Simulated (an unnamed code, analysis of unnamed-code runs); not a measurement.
## V_O (site 2) (+1) in a 128-atom cell of Li3VO4 (Pmn2_1)

One charge state (+1) of a vacancy in Li3VO4 (Pmn2_1), run in a cell of 128 host atoms with 1 O taken out.

Program: the unnamed code. Level of theory: plane-wave PAW DFT, LDA; relaxation and single points of a defect supercell at fixed charge in a uniform background. Results are calculated unless marked as measured.

### 1. The structure

The cell holds 127 atoms: 48 Li, 16 V and 63 O. Its edges and angles: a = 12.377 Å, b = 10.656 Å, c = 9.629 Å, α = 90.0°, β = 90.0°, γ = 90.0°. It derives from Li3VO4 (space group Pmn2_1). Nearest the centre at fractional (0.250, 0.568, 0.305): V8 at 1.70 Å, Li35 at 1.92 Å, Li34 at 1.92 Å, Li52 at 1.94 Å, O16 at 2.76 Å, O12 at 2.81 Å, O13 at 2.81 Å, Li37 at 2.89 Å. The cell carries charge +1.

The host's dielectric constants go in as inputs: (3.25, 3.13, 3.33) for the electrons alone, (6.65, 6.29, 7.70) with the ions, from a response run on this crystal (DFPT, PBEsol) at that run's own cell.

The cell's shortest repeat is 9.6 Å.

The total moment is held at 1 μB.

### 2. Relaxing the atoms, LDA

Each atom starts 0.08 Å or so off its site in a random direction: a symmetric start keeps its symmetry, and would miss off-centre moves and Jahn–Teller distortions. Forces are taken at the zone centre alone. The cell holds 1 electron fewer than the neutral one, with a uniform background that keeps it neutral on the whole. The electron count is odd, so at least one spin is unpaired; this run locks the moment at 1 μB.

The input, qp1_M1.relax_smeared/input.yaml:

```yaml
crystal:
  lattice:
    - [6.18849639, 0.0, 0.0]
    - [0.0, 5.3281041, 0.0]
    - [0.0, 0.0, 4.81457782]
  atoms:
    - { symbol: Li, position: [0.247425, 0.66717686, 0.01086476] }
    - { symbol: Li, position: [0.252575, 0.33282314, 0.51086476] }
    - { symbol: Li, position: [0.747425, 0.33282314, 0.51086476] }
    - { symbol: Li, position: [0.752575, 0.66717686, 0.01086476] }
    - { symbol: Li, position: [0.5, 0.16935852, 0.01129038] }
    - { symbol: Li, position: [0.0, 0.83064148, 0.51129038] }
    - { symbol: V, position: [0.0, 0.16893269, 0.00149756] }
    - { symbol: V, position: [0.5, 0.83106731, 0.50149756] }
    - { symbol: O, position: [0.2270665, 0.32074989, 0.11126628] }
    - { symbol: O, position: [0.0, 0.17122012, 0.64871975] }
    - { symbol: O, position: [0.7729335, 0.32074989, 0.11126628] }
    - { symbol: O, position: [0.2729335, 0.67925011, 0.61126628] }
    - { symbol: O, position: [0.7270665, 0.67925011, 0.61126628] }
    - { symbol: O, position: [0.5, 0.13528859, 0.61002623] }
    - { symbol: O, position: [0.0, 0.86471141, 0.11002623] }
    - { symbol: O, position: [0.5, 0.82877988, 0.14871975] }
  supercell: [2, 2, 2]
  defects: [{ vacancy: 45 }]
total_charge: 1
basis:
  ecutwfc: 420
  xc_grid: 2
hamiltonian:
  xc: lda
kpoints:
  mp_grid: { grid: [1, 1, 1] }
magnetization:
  spin_polarized: true
  initial_magnetization: 1
  spin_locking: { lock_magnetization: hard }
scf:
  occupations: { method: fermi_dirac, width: 0.01 }
  max_iter: 60
output:
  forces: true
  charged_corrections: { epsilon: [3.25, 3.13, 3.33], static_epsilon: [6.65, 6.29, 7.7] }
relax:
  f_tol: 0.01
  max_steps: 80
  random_displacement: { amplitude: 0.08, seed: 7 }
checkpoint:
  write: "../qp1_M1.relax_smeared.run"
  compress: false
  write_wavefunctions: true
  write_every: 100000
```

Command:

```bash
dft run input.yaml --threads 4 --pin off --max-ram 15073MiB --backend cpu --events-out ev --progress --plain --runs-dir out
```

Numbers of over 12 decimals in the logs are rounded to 6 here.

What it wrote:

```text
[... repeated set-up lines and file paths are left out, and long positions are rounded to six places ...]
Engine: dft, aarch64-unknown-linux-gnu
Pseudopotentials: kind: paw
Pseudopotential: Li, paw, valence charge 3, recommended cutoff 420 eV (normal), Li.paw
Pseudopotential: V, paw, valence charge 13, recommended cutoff 420 eV (normal), V.paw
Pseudopotential: O, paw, valence charge 6, recommended cutoff 420 eV (normal), O.paw
Functional definition: SPW92
  exchange = slater_x
  correlation = pw_c
Crystal: 127 atoms, lattice volume = 1270.007 Å³
Basis set: ecut = 420 eV, 24799 PW (Γ), exchange–correlation on 180×144×144 points (8 copies of the dense FFT grid, shifted against one another)
Bands: 492, of which v1, the nominal top of the filled ones, is band 365 counted from 1 (364 counted from 0)
Symmetry: 1 space group operations
k-points: 1
Non-local potential: Li, projectors of the file, l = 0: 3, l = 1: 2, l = 2: 1
Non-local potential: V, projectors of the file, l = 0: 3, l = 1: 2, l = 2: 3, l = 3: 1
Non-local potential: O, projectors of the file, l = 0: 2, l = 1: 2, l = 2: 1
PAW form: soft (Blöchl's): semilocal exchange-correlation on the pseudo side does not see the compensation charge
PAW frozen core: V, regenerated for the run's functional, and the local potential with it (the file was generated under x = pbe(κ = 0.804, μ = 0.219515), c = pbe(β = 0.066725))
PAW frozen core: O, regenerated for the run's functional, and the local potential with it (the file was generated under x = pbe(κ = 0.804, μ = 0.219515), c = pbe(β = 0.066725))
PAW one-centre angular grid: Li, 110 points (default); XC on 64 Gauss nodes
PAW one-centre angular grid: V, 590 points (default); XC on 64 Gauss nodes
PAW one-centre angular grid: O, 110 points (default); XC on 64 Gauss nodes
Initial density: superposition of atomic densities (chi_scale 0.1, normalization cell, long waves kept (reshape's long-wave potential 0.37 eV rms))
Starting moments: Σ|m| = 1 μB on 127 of 127 sites
Initial wavefunctions: pseudopotential atomic-orbital guess
Functional: x = slater, c = lda
SCF iter   1: F=—  HF=-90598.609750 eV  |F-HF|=—  |Δ(HF+E_count)|=         —  Δρ=5.25e-2 (↑5.25e-2 ↓5.21e-2)  dr2=1.82e2  dr2_m=1.33e-1  M=1.000 μB ∫|m|=1.045 μB  β_m=0.30  ethr=3.10e-3  ⟨swp⟩=5.0  Hψ=3182  notcnv=0  defer=66
preconditioner: auto → Resta (q_TF=auto, 2.487 Å⁻¹)  ε∞=5.2  [insulator: Δε(μ)=0.041 eV  Ē_g=11.475 eV  σ=0.010 eV  W_gap=0.77  n_scr=334 (ndim 8)  ℏωp=23.4 eV  f_vac=0.000  D(μ)=21.27/eV (n_scr^D=106)  ε∞_Penn≈5.2]
spin=Collinear: Resta preconditioning applied to the charge; magnetization (m = ρ↑ − ρ↓) channel mixes plain (no charge-response kernel on spin).
SCF iter   2: F=—  HF=-90580.645851 eV  |F-HF|=—  |Δ(HF+E_count)|=    1.80e1  Δρ=3.02e-2 (↑2.80e-2 ↓3.02e-2)  dr2=4.46e1  dr2_m=1.17e-1  M=1.000 μB ∫|m|=1.081 μB  β_m=0.29  ethr=3.10e-3  ⟨swp⟩=4.0  Hψ=1912  notcnv=0  defer=230
SCF iter   3: F=—  HF=-90574.893987 eV  |F-HF|=—  |Δ(HF+E_count)|=    5.75e0  Δρ=1.66e-2 (↑1.58e-2 ↓1.66e-2)  dr2=1.38e1  dr2_m=1.30e-1  M=1.000 μB ∫|m|=1.081 μB  β_m=0.48  ethr=3.10e-3  ⟨swp⟩=3.0  Hψ=1744  notcnv=0  defer=246
SCF iter   4: F=—  HF=-90572.297653 eV  |F-HF|=—  |Δ(HF+E_count)|=    2.60e0  Δρ=6.87e-3 (↑6.87e-3 ↓6.73e-3)  dr2=2.33e0  dr2_m=5.92e-3  M=1.000 μB ∫|m|=1.133 μB  β_m=0.54  ethr=1.89e-3  ⟨swp⟩=3.0  Hψ=1494  notcnv=0  defer=244
SCF iter   5: F=—  HF=-90572.132560 eV  |F-HF|=—  |Δ(HF+E_count)|=   1.65e-1  Δρ=4.16e-3 (↑4.16e-3 ↓4.15e-3)  dr2=9.84e-1  dr2_m=2.71e-3  M=1.000 μB ∫|m|=1.177 μB  β_m=0.49  ethr=3.19e-4  ⟨swp⟩=2.0  Hψ=1528  notcnv=0  defer=246
SCF iter   6: F=—  HF=-90572.052580 eV  |F-HF|=—  |Δ(HF+E_count)|=   8.00e-2  Δρ=2.18e-3 (↑2.18e-3 ↓1.96e-3)  dr2=2.40e-1  dr2_m=3.55e-3  M=1.000 μB ∫|m|=1.189 μB  β_m=0.51  ethr=1.35e-4  ⟨swp⟩=4.0  Hψ=2047  notcnv=0  defer=244
SCF iter   7: F=—  HF=-90572.043137 eV  |F-HF|=—  |Δ(HF+E_count)|=   9.44e-3  Δρ=9.54e-4 (↑9.54e-4 ↓9.09e-4)  dr2=4.67e-2  dr2_m=7.91e-4  M=1.000 μB ∫|m|=1.189 μB  β_m=0.53  ethr=3.29e-5  ⟨swp⟩=3.5  Hψ=1357  notcnv=0  defer=244
SCF iter   8: F=—  HF=-90572.045836 eV  |F-HF|=—  |Δ(HF+E_count)|=   2.70e-3  Δρ=4.35e-4 (↑4.24e-4 ↓4.35e-4)  dr2=9.86e-3  dr2_m=2.88e-5  M=1.000 μB ∫|m|=1.187 μB  β_m=0.53  ethr=6.41e-6  ⟨swp⟩=3.5  Hψ=1359  notcnv=0  defer=244
SCF iter   9: F=—  HF=-90572.047037 eV  |F-HF|=—  |Δ(HF+E_count)|=   1.20e-3  Δρ=3.02e-4 (↑2.96e-4 ↓3.02e-4)  dr2=5.24e-3  dr2_m=4.93e-6  M=1.000 μB ∫|m|=1.186 μB  β_m=0.49  ethr=1.35e-6  ⟨swp⟩=3.0  Hψ=1353  notcnv=0  defer=244
SCF iter  10: F=—  HF=-90572.046784 eV  |F-HF|=—  |Δ(HF+E_count)|=   2.52e-4  Δρ=1.07e-4 (↑1.01e-4 ↓1.07e-4)  dr2=5.34e-4  dr2_m=2.53e-6  M=1.000 μB ∫|m|=1.185 μB  β_m=0.54  ethr=7.19e-7  ⟨swp⟩=3.0  Hψ=1349  notcnv=0  defer=244
SCF iter  11: F=—  HF=-90572.049560 eV  |F-HF|=—  |Δ(HF+E_count)|=   2.78e-3  Δρ=4.70e-5 (↑4.70e-5 ↓4.26e-5)  dr2=1.19e-4  dr2_m=6.77e-7  M=1.000 μB ∫|m|=1.184 μB  β_m=0.52  ethr=7.32e-8  ⟨swp⟩=2.0  Hψ=1575  notcnv=0  defer=244
SCF iter  12: F=—  HF=-90572.049562 eV  |F-HF|=—  |Δ(HF+E_count)|=   1.54e-6  Δρ=3.57e-5 (↑3.57e-5 ↓3.38e-5)  dr2=7.26e-5  dr2_m=7.84e-7  M=1.000 μB ∫|m|=1.184 μB  β_m=0.48  ethr=1.64e-8  ⟨swp⟩=2.0  Hψ=1469  notcnv=0  defer=244
SCF iter  13: F=—  HF=-90572.049558 eV  |F-HF|=—  |Δ(HF+E_count)|=   3.33e-6  Δρ=1.49e-5 (↑1.49e-5 ↓1.43e-5)  dr2=1.32e-5  dr2_m=1.40e-7  M=1.000 μB ∫|m|=1.184 μB  β_m=0.54  ethr=9.95e-9  ⟨swp⟩=2.5  Hψ=1246  notcnv=0  defer=244
SCF iter  14: F=—  HF=-90572.049559 eV  |F-HF|=—  |Δ(HF+E_count)|=   8.06e-7  Δρ=1.12e-5 (↑1.10e-5 ↓1.12e-5)  dr2=7.64e-6  dr2_m=2.90e-8  M=1.000 μB ∫|m|=1.184 μB  β_m=0.52  ethr=1.81e-9  ⟨swp⟩=2.0  Hψ=1233  notcnv=0  defer=244
SCF iter  15: F=—  HF=-90572.049559 eV  |F-HF|=—  |Δ(HF+E_count)|=   3.94e-8  Δρ=8.12e-6 (↑7.98e-6 ↓8.12e-6)  dr2=3.98e-6  dr2_m=1.52e-9  M=1.000 μB ∫|m|=1.184 μB  β_m=0.41  ethr=1.05e-9  ⟨swp⟩=2.0  Hψ=1336  notcnv=0  defer=244
SCF iter  16: F=-90572.049558 eV  HF=-90572.049559 eV  |F-HF|=1.94e-7  |Δ(HF+E_count)|=   5.17e-7  Δρ=2.47e-6 (↑2.47e-6 ↓2.25e-6)  dr2=3.41e-7  dr2_m=5.83e-9  M=1.000 μB ∫|m|=1.183 μB  ethr=3.43e-10  ⟨swp⟩=3.0  Hψ=1778  notcnv=0
SCF 1 converged in 16 iterations: F = -90572.049558 eV  dr2 = 3.41e-7
  greatest PAW one-centre occupation: 1.000 electrons in one spin orbital (limit 2), on the Li atom at site 81 (counted from 0), in its partial waves of l = 0
relax step   1: F+E_penalty+E_count = -90572.04955845 eV  Δ(F+E_penalty+E_count) = +0.000e0 eV  max|allowed force component| = 8.047e0 eV/Å  Δτ_max = 0.0000 Å  (16 SCF iters, dr2 threshold 2.50e-6 eV, accepted)
[... the SCF cycles and remarks between the steps are left out from here to the last step ...]
relax step   2: F+E_penalty+E_count = -90577.33107421 eV  Δ(F+E_penalty+E_count) = -5.282e0 eV  max|allowed force component| = 3.481e0 eV/Å  Δτ_max = 0.1948 Å  (9 SCF iters, dr2 threshold 1.00e-4 eV, accepted)
relax step   3: F+E_penalty+E_count = -90579.28268772 eV  Δ(F+E_penalty+E_count) = -1.952e0 eV  max|allowed force component| = 5.815e-1 eV/Å  Δτ_max = 0.1949 Å  (8 SCF iters, dr2 threshold 1.00e-4 eV, accepted)
relax step   4: F+E_penalty+E_count = -90579.44984917 eV  Δ(F+E_penalty+E_count) = -1.672e-1 eV  max|allowed force component| = 3.799e-1 eV/Å  Δτ_max = 0.1755 Å  (8 SCF iters, dr2 threshold 2.11e-5 eV, accepted)
relax step   5: F+E_penalty+E_count = -90579.32849622 eV  Δ(F+E_penalty+E_count) = +1.214e-1 eV  max|allowed force component| = 7.977e-1 eV/Å  Δτ_max = 0.2000 Å  (9 SCF iters, dr2 threshold 9.02e-6 eV, rejected (line search))
relax step   6: F+E_penalty+E_count = -90579.47870781 eV  Δ(F+E_penalty+E_count) = -2.886e-2 eV  max|allowed force component| = 3.011e-2 eV/Å  Δτ_max = 0.0534 Å  (12 SCF iters, accepted)
SCF iter   1: F=—  HF=-90579.477208 eV  |F-HF|=—  |Δ(HF+E_count)|=         —  Δρ=1.82e-4 (↑1.77e-4 ↓1.82e-4)  dr2=1.43e-3  dr2_m=6.99e-6  M=1.000 μB ∫|m|=1.179 μB  β_m=0.30  ethr=2.80e-6  ⟨swp⟩=4.0  Hψ=2280  notcnv=0  defer=245
SCF iter   2: F=—  HF=-90579.477084 eV  |F-HF|=—  |Δ(HF+E_count)|=   1.25e-4  Δρ=1.16e-4 (↑1.16e-4 ↓1.16e-4)  dr2=4.85e-4  dr2_m=4.48e-6  M=1.000 μB ∫|m|=1.179 μB  β_m=0.42  ethr=1.96e-7  ⟨swp⟩=1.0  Hψ=1132  notcnv=0  defer=245
SCF iter   3: F=—  HF=-90579.477048 eV  |F-HF|=—  |Δ(HF+E_count)|=   3.61e-5  Δρ=6.94e-5 (↑6.69e-5 ↓6.94e-5)  dr2=2.33e-4  dr2_m=8.69e-7  M=1.000 μB ∫|m|=1.178 μB  β_m=0.48  ethr=6.65e-8  ⟨swp⟩=2.0  Hψ=1371  notcnv=0  defer=245
SCF iter   4: F=—  HF=-90579.476791 eV  |F-HF|=—  |Δ(HF+E_count)|=   2.57e-4  Δρ=2.86e-5 (↑2.86e-5 ↓2.63e-5)  dr2=4.53e-5  dr2_m=8.69e-8  M=1.000 μB ∫|m|=1.178 μB  β_m=0.43  ethr=3.19e-8  ⟨swp⟩=2.0  Hψ=1407  notcnv=0  defer=245
SCF iter   5: F=—  HF=-90579.479528 eV  |F-HF|=—  |Δ(HF+E_count)|=   2.74e-3  Δρ=1.03e-5 (↑1.03e-5 ↓1.03e-5)  dr2=4.27e-6  dr2_m=3.49e-8  M=1.000 μB ∫|m|=1.178 μB  β_m=0.66  ethr=6.21e-9  ⟨swp⟩=2.0  Hψ=1432  notcnv=0  defer=245
SCF iter   6: F=—  HF=-90579.479528 eV  |F-HF|=—  |Δ(HF+E_count)|=   3.18e-7  Δρ=9.14e-6 (↑9.14e-6 ↓8.35e-6)  dr2=4.39e-6  dr2_m=4.95e-9  M=1.000 μB ∫|m|=1.178 μB  β_m=0.66  ethr=5.86e-10  ⟨swp⟩=2.0  Hψ=1428  notcnv=0  defer=245
SCF iter   7: F=—  HF=-90579.479528 eV  |F-HF|=—  |Δ(HF+E_count)|=   4.82e-7  Δρ=2.66e-6 (↑2.66e-6 ↓2.31e-6)  dr2=3.30e-7  dr2_m=2.98e-9  M=1.000 μB ∫|m|=1.178 μB  β_m=0.68  ethr=5.86e-10  ⟨swp⟩=2.0  Hψ=1403  notcnv=0  defer=245
SCF iter   8: F=-90579.479528 eV  HF=-90579.479528 eV  |F-HF|=3.53e-8  |Δ(HF+E_count)|=   9.69e-9  Δρ=1.10e-6 (↑1.10e-6 ↓1.10e-6)  dr2=6.55e-8  dr2_m=1.75e-10  M=1.000 μB ∫|m|=1.178 μB  ethr=1.37e-11  ⟨swp⟩=3.0  Hψ=2348  notcnv=0
SCF 7 converged in 8 iterations: F = -90579.479528 eV  dr2 = 6.55e-8
relax step   7: F+E_penalty+E_count = -90579.47952752 eV  Δ(F+E_penalty+E_count) = -8.197e-4 eV  max|allowed force component| = 5.968e-3 eV/Å  Δτ_max = 0.0155 Å  (8 SCF iters, accepted)
NSCF: frozen V_eff on 1 k-points
the band table was solved once a step of the walk had ended and its energy, with any forces and stress, was formed, with the checks that follow a solve (3517 applications of the Hamiltonian). They found nothing against the state; [...]
SCF converged after 8 iterations
Stability checked in part: among states of this total moment the steps that led to this state did not find it unstable. No probe was made; neither looks for a lower state of another moment (fixed_total_moment; see scf.lower_state_search)
Magnetization: 1.0000 μB (365.0000 up, 364.0000 down)
Absolute magnetization: 1.1788 μB (∫|ρ↑−ρ↓|, with the PAW one-centre terms)
Spin contamination: 0.0051 ħ² per cell (⟨S²⟩ above its minimum at these occupations)
Per-site moments (μB) at R_I (Å): [(-9.999569333813729e-5, 0.783913), (-8.25006573327164e-5, 0.774485), (-8.287890436216682e-5, 0.774554), [... 124 left out ...]
Free energy (F): -90579.479528 eV
Harris-Foulkes:  -90579.479528 eV  (|F-HF|=3.53e-8)
Internal energy: -90579.479528 eV  (E = F + TS)
E sigma→0 (E₀):  -90579.479528 eV
Fermi energy:    5.560357 (↑ 5.798974, ↓ 4.678929) eV
--- Per-component energies (eV) ---
  E_band       = -9626.292746
  E_kinetic    = 17494.319677
  E_local      = -56897.095667  (includes V_loc(G=0)·N_el)
  E_nonlocal   = 839.543780
  E_hartree    = 22065.576817
  E_xc         = -7168.775037
  E_vxc        = -9205.689644  (∫ρ·V_xc dr)
  E_paw        = -27110.630422  (= ΣΔE_a)
  E_vpaw       = -5988.690451  (= ΣTr[D̂ρ^β])
  E_aug_tail   = 0.160908  (compensation charges beyond the density's cutoff)
  E_ewald      = -39814.224033
  E_core_change = 11.644450  (= ΣΔE_core)
  E_smearing   = -0.000000  (= −TS)
  E_closure    = -0.000000  (closes the sum)
  E_deformation_potential = 15.779719  (in the stress; not in F)
  Σ components = -90579.479528   (vs F -90579.479528, Δ=0.00e0)
--- Forces (eV/Å), atoms counted from 1 ---
  atom   1  Li     0.00186704     0.00253073    -0.00049745
  atom   2  Li    -0.00109210     0.00046716    -0.00095371
  [... 5 atoms left out ...]
  atom   8  V      0.00077205     0.00344800    -0.00350344
  [... 3 atoms left out ...]
  atom  12  O     -0.00102519    -0.00093650     0.00344805
  atom  13  O      0.00083561    -0.00159586     0.00233836
  [... 2 atoms left out ...]
  atom  16  O      0.00090322     0.00040785    -0.00370074
  [... 15 atoms left out ...]
  atom  32  O      0.00093005     0.00089442     0.00480314
  [... 1 atom left out ...]
  atom  34  Li    -0.00069138     0.00125076     0.00319061
  atom  35  Li     0.00282224     0.00176828     0.00214092
  [... 1 atom left out ...]
  atom  37  Li     0.00061715    -0.00396330     0.00029307
  [... 5 atoms left out ...]
  atom  43  O     -0.00078376     0.00251899     0.00040837
  [... 8 atoms left out ...]
  atom  52  Li    -0.00001927    -0.00007901    -0.00392039
  [... 75 atoms left out ...]
  max |Σ_I F_I| component: 1.67e-5 eV/Å
--- Charged-cell corrections in eV (Makov–Payne, q = +1.000 e, ε = [6.650, 6.290, 7.700]) ---
  F (periodic)     = -90579.479528  (uncorrected; the corrections below are reported, never added to it)
  E_corr1          = +0.267545  (monopole, q²α_M/2ε̄L, of the cell on which ε is isotropic)
  F Makov-Payne    = -90579.211983  (F + E_corr1; no measured alignment; for a localised charge, not one spread in a band: unchecked)
  no potential alignment in this run, which stands beside a crystal: run the host's input off dft write-host-input, and read the two finished runs by dft place-levels (neither reads a slab, a wire or a sheet, whose cell leaves a vacuum)
--- Band table (eV) ---
  k-point 0 ↑: bands = ["-59.5542", "-59.3656", "-59.2610", "-59.2549", [... 484 left out ...] "14.2465", "14.2496", "14.2845", "14.3363"]
  k-point 0 ↓: bands = ["-59.3616", "-59.2592", "-59.2538", "-59.2534", [... 484 left out ...] "14.2478", "14.2604", "14.2885", "14.3403"]
--- Relaxed structure (7 steps of the walk, 6 accepted, 0 SCFs on fresh bases) ---
  F+E_penalty+E_count = -90579.47952752 eV   max|allowed force component| = 5.968e-3 eV/Å
  atoms:
    - { symbol: Li, position: [0.121933, 0.332600, 0.002374] }
    - { symbol: Li, position: [0.124115, 0.163331, 0.255164] }
    [... 5 atoms left out ...]
    - { symbol: V, position: [0.250109, 0.400476, 0.246450] }
    [... 3 atoms left out ...]
    - { symbol: O, position: [0.134416, 0.339038, 0.307209] }
    - { symbol: O, position: [0.365823, 0.339089, 0.307214] }
    [... 2 atoms left out ...]
    - { symbol: O, position: [0.250104, 0.418691, 0.073519] }
    [... 15 atoms left out ...]
    - { symbol: O, position: [0.250127, 0.411826, 0.570763] }
    [... 1 atom left out ...]
    - { symbol: Li, position: [0.104901, 0.683571, 0.243987] }
    - { symbol: Li, position: [0.395264, 0.683481, 0.244068] }
    [... 1 atom left out ...]
    - { symbol: Li, position: [0.250133, 0.588720, -0.005706] }
    [... 5 atoms left out ...]
    - { symbol: O, position: [0.385247, 0.659581, 0.053234] }
    [... 8 atoms left out ...]
    - { symbol: Li, position: [0.250141, 0.590654, 0.562766] }
    [... 75 atoms left out ...]
```

Wall time 5.5 min (4 threads of Arm Neoverse V1, shared host); peak memory 3.6 GiB; 22 min of CPU time.

The steps of the relaxation:

```tsv
step	energy less that of the first step (eV)	largest force component (eV/Å)
1	0.0000	8.0473
2	-5.2815	3.4807
3	-7.2331	0.5815
4	-7.4003	0.3799
5	-7.2789	0.7977
6	-7.4291	0.0301
7	-7.4300	0.0060
```

Relaxation step 5 was tried and not accepted.

The atoms that moved most (Å, from the sites as typed, ahead of the random displacement, the mean shift of all atoms taken out):

```tsv
atom	dx	dy	dz	length
Li52	0.000	0.064	0.549	0.553
Li34	-0.267	0.183	-0.111	0.342
Li35	0.265	0.182	-0.110	0.340
V8	-0.001	-0.160	-0.042	0.165
O61	0.000	0.015	-0.139	0.140
Li37	0.000	0.044	-0.110	0.118
Li49	-0.059	0.035	0.014	0.071
Li50	0.059	0.035	0.015	0.070
```

The largest force component ends at 0.0060 eV/Å, within the tolerance of 0.01 eV/Å. The energy fell by 7.43 eV, counted from the randomly displaced start.

The atoms nearest to the centre after the run:

```tsv
atom	distance (Å)
V8	1.869
Li34	2.258
Li35	2.258
Li52	2.494
O16	2.736
O12	2.825
O13	2.826
Li37	3.000
O32	3.050
```

[end of part 1 of 2]

[Logs are printed without paths, hosts, clocks, repeated set-up lines and the standing remarks that a program may print on its own settings, such as how far it seeks lower states.]

[Hosts, paths, dates, database ids (printed as entryN), source tags and the programs' standing remarks are cut or masked in the printed files.]

[A defect's name tells the site on which it was built; relaxed atoms can leave that site.]

[For some hosts the program warned that the k-mesh of the response run may be too coarse for force constants and the static dielectric constant; such warnings are not shown here.]
